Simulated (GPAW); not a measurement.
# Near-edge structure at the P K edge of CaNi2P2 (I4/mmm), part 2 of 2

What does one-electron theory with a core hole give for the P K edge of CaNi2P2 (I4/mmm)?

GPAW 26.7.0; X-ray absorption from dipole matrix elements to empty bands, plane-wave PAW LDA.

So far. Step 4 (Spectrum with XCH, P atom 4): Main maxima below 24 eV (height): 1.0 eV (1.40), 4.5 eV (1.81), 7.8 eV (1.35), 13.7 eV (0.84) and 18.4 eV (0.88). A K edge sees empty p states on the absorber. Step 4 (Spectrum with XCH, P atom 4): The total-energy difference is 2131.46 eV. The functional leaves an error in such absolute values: in the free atom LDA prices this hole 8.5 eV below PBE (computed apart), and PBE is itself good to a few eV.

### Step 7. Spectrum with XCH, P atom 4

A test of how far the result depends on this setting.

Changed against the first core-hole run: k-point spacing of the spectrum to 0.51.

File xas.py:

```python
import numpy as np
from ase import Atoms
from ase.parallel import parprint, paropen
from gpaw import GPAW, PW, FermiDirac, Mixer, MixerDif, setup_paths
from gpaw.test import gen
setup_paths.insert(0, '.')
gen('P', name='fch1s', xcname='LDA', corehole=(1, 0, 1), write_xml=True)
from gpaw.mpi import world
world.barrier()

atoms = Atoms('Ni10Ca5P10',
    cell=[[-1.94465983, -5.8339795, -4.65563127],
     [1.94465983, 5.8339795, -4.65563127],
     [5.8339795, -1.94465983, 4.65563127]],
    scaled_positions=[[0.85, 0.95, 0.3],
     [0.65, 0.55, 0.7],
     [0.25, 0.75, 0.5],
     [0.45, 0.15, 0.1],
     [0.05, 0.35, 0.9],
     [0.55, 0.85, 0.9],
     [0.35, 0.45, 0.3],
     [0.95, 0.65, 0.1],
     [0.15, 0.05, 0.7],
     [0.75, 0.25, 0.5],
     [0, 0, 0],
     [0.8, 0.6, 0.4],
     [0.4, 0.8, 0.2],
     [0.6, 0.2, 0.8],
     [0.2, 0.4, 0.6],
     [0.62438853, 0.62438853, 0],
     [0.42438853, 0.22438853, 0.4],
     [0.02438853, 0.42438853, 0.2],
     [0.22438853, 0.82438853, 0.8],
     [0.82438853, 0.02438853, 0.6],
     [0.37561147, 0.37561147, 0],
     [0.17561147, 0.97561147, 0.4],
     [0.77561147, 0.17561147, 0.2],
     [0.97561147, 0.57561147, 0.8],
     [0.57561147, 0.77561147, 0.6]],
    magmoms=[2.0, 2.0, 2.0, 2.0, 2.0, 2.0, 2.0, 2.0, 2.0, 2.0, 0.0, 0.0, 0.0, 0.0, 0.0, 0.0, 0.0, 0.0, 0.0, 0.0, 0.0, 0.0, 0.0, 0.0, 0.0],
    pbc=True)
atoms.calc = calc = GPAW(legacy_gpaw=True, mode=PW(430), xc='LDA', setups={15: 'fch1s'},
    kpts={'size': (3, 3, 3), 'gamma': True}, occupations=FermiDirac(0.1),
    charge=-1, mixer=MixerDif(0.05, 8, 50), maxiter=150,
    convergence={'density': 0.0001}, txt='scf.txt')
energy = atoms.get_potential_energy() + calc.get_reference_energy()
ef = calc.get_fermi_level()
out = dict(energy=energy, fermi=ef, forces=atoms.get_forces().tolist(), magmoms=atoms.get_magnetic_moments().tolist())
parprint(f'all-electron energy {energy:.4f} eV, Fermi level {ef:.4f} eV')
ev = np.array([[calc.get_eigenvalues(k, s) for k in range(len(calc.get_ibz_k_points()))] for s in range(calc.get_number_of_spins())])
out['homo'], out['lumo'], out['counts'] = ev[ev < ef].max(), ev[ev > ef].min(), sorted(set((ev < ef).sum((0, 2)).tolist()))
out['filled'] = (ev[:, 0] < ef).sum(1).tolist()

from ase.units import Ha
from gpaw.xas import dipole_matrix_elements
nb = int(calc.get_number_of_electrons() / 2) + 262
top, nb = nb, nb + 8 + nb // 12
nscf = calc.fixed_density(kpts={'size': (3, 3, 3), 'gamma': True}, nbands=nb,
    convergence={'bands': top, 'eigenstates': 1e-5}, maxiter=60, txt='nscf.txt')
cell = atoms.cell.array
ops = [cell.T @ U.T @ np.linalg.inv(cell.T) for U in nscf.wfs.kd.symmetry.op_scc]
E = np.arange(-6, 34, 0.1)
fwhm = np.interp(E, [4, 25], [0.9, 3.5])
Y, X, zero, highest = 0, 0, 1e9, 1e9
for spin in range(nscf.get_number_of_spins()):
    wfs = nscf.wfs
    A = dipole_matrix_elements(wfs.setups[15])
    eps = np.zeros((wfs.kd.nibzkpts, nb))
    d = np.zeros((3, A.shape[1], wfs.kd.nibzkpts, nb), complex)
    for kpt in wfs.kpt_u:
        if kpt.s == spin and 15 in kpt.P_ani:
            eps[kpt.k] = kpt.eps_n * Ha
            d[:, :, kpt.k] = (kpt.weight * wfs.nspins / 2) ** 0.5 * np.inner(A, kpt.P_ani[15])
    world.sum(eps)
    world.sum(d)
    T = np.einsum('amkn,bmkn->abkn', d, d.conj()).real
    T = sum(np.einsum('ai,ijkn,bj->abkn', R, T, R) for R in ops) / len(ops)
    empty = eps > ef
    zero, highest = min(zero, eps[empty].min()), min(highest, eps[:, top - 1].min())
    lines = [(eps, T, empty)] if spin == 0 else lines + [(eps, T, empty)]
for eps, T, empty in lines:
    f = np.einsum('aakn->akn', T).reshape(3, -1)
    x = eps.ravel() - zero
    w = np.interp(x, E, fwhm) / 2.35482
    g = np.exp(-0.5 * ((E[:, None] - x) / w) ** 2) / (w * (2 * np.pi) ** 0.5)
    Y = Y + (f * empty.ravel()) @ g.T
    X = X + (f * ~empty.ravel()) @ g.T
out.update(E=E.round(2).tolist(), xas=Y.tolist(), xes=X.tolist(), zero=zero, valid=highest - zero, nk=len(eps), nb=nb)
for i in range(0, len(E), 10):
    parprint(f'{E[i]:7.2f}', *(f'{v:10.3e}' for v in Y[:, i]))
import json
with paropen('out.json', 'w') as f:
    json.dump(out, f)
```

The run is started by

```sh
> OMP_NUM_THREADS=1 mpirun -n 4 gpaw python xas.py
```

It took 13 min on 4 MPI ranks of Arm Neoverse V1, shared host; peak memory 0.84 GiB.

These settings depart from the first run's and aren't meant as converged.

Against the first run the r.m.s. difference is 3 %. The highest intensity below 16 eV goes from 4.5 eV (1.81) to 4.4 eV (1.86).

```csv
E (eV),first run,this run
-2.0,0.00,0.00
-0.5,0.09,0.11
1.0,1.40,1.36
2.5,0.96,0.97
4.0,1.64,1.66
5.5,1.19,1.15
7.0,1.19,1.21
8.5,1.28,1.32
10.0,0.86,0.83
11.5,0.64,0.66
13.0,0.80,0.78
14.5,0.81,0.82
16.0,0.80,0.79
17.5,0.87,0.88
19.0,0.87,0.86
20.5,0.78,0.78
22.0,0.73,0.73
23.5,0.72,0.71
25.0,0.72,0.72
26.5,0.73,0.72
28.0,0.69,0.69
29.5,0.60,0.61
31.0,0.55,0.55
```

### Step 8. Outcome

```json
{"absorber and edge": "P K, atom 4 of the ground-state input (counted from 1)", "surroundings": "4 Ni at 2.27 Å and 1 P at 2.32 Å (5-fold, site symmetry 4mm)", "highest intensity below 16 eV": "4.5 eV above the zero, height 1.81", "photon energy of the zero (spin-polarised hole, raw)": "2131.5 eV (LDA puts this hole about 8 eV below PBE, itself good to a few eV)"}
```

**Reading.** The P K edge of atom 4, with 4 Ni at 2.27 Å and 1 P at 2.32 Å (5-fold, site symmetry 4mm), has its highest intensity of the first 16 eV at 4.5 eV above the zero, near 2136 eV in photon energy (LDA puts this hole about 8 eV below PBE, itself good to a few eV), 1.8 times the mean level of the first 20 eV (Gaussian full width 0.9 eV up to 4 eV, rising linearly to 3.5 eV at 25 eV). A cell with holes 3.9 Å apart changes the curve by 12 % r.m.s. (9 % after the best shift). At the P K edge of atom 4 polarisation matters most near 1.1 eV, where the curves differ by 1.7 on this scale. The hole lies in one spin channel, while the script sums the empty states of both and takes the lower zero; where the two channels are split, this blurs and shifts the curve. The starting moments shrank to 0.00 μB or less, so this is hardly a magnetic state. The mesh is coarse (0.26 Å⁻¹ between points), so small maxima may be mesh ripples. Lifetime broadening is put in by hand, and intensities beyond about 20 eV depend on it and on the partial waves; weight that the partial waves miss at high energy is lost. The structure is a computed Materials Project entry and may be a hypothetical form.

[Logs are printed without paths, hosts, clocks, repeated set-up lines and the standing remarks that a program may print on its own settings, such as how far it seeks lower states.]

[Hosts, paths, dates, database ids (printed as entryN), source tags and the programs' standing remarks are cut or masked in the printed files.]

[Lists of maxima count a maximum above −3 eV only where it reaches 4 % of the highest in the window and stands out from its surroundings by 2 % of it (1.5 % where it reaches 55 %); shoulders and weaker maxima are passed over, and of the rest the first, up to two pre-edge ones and the few strongest are named.]
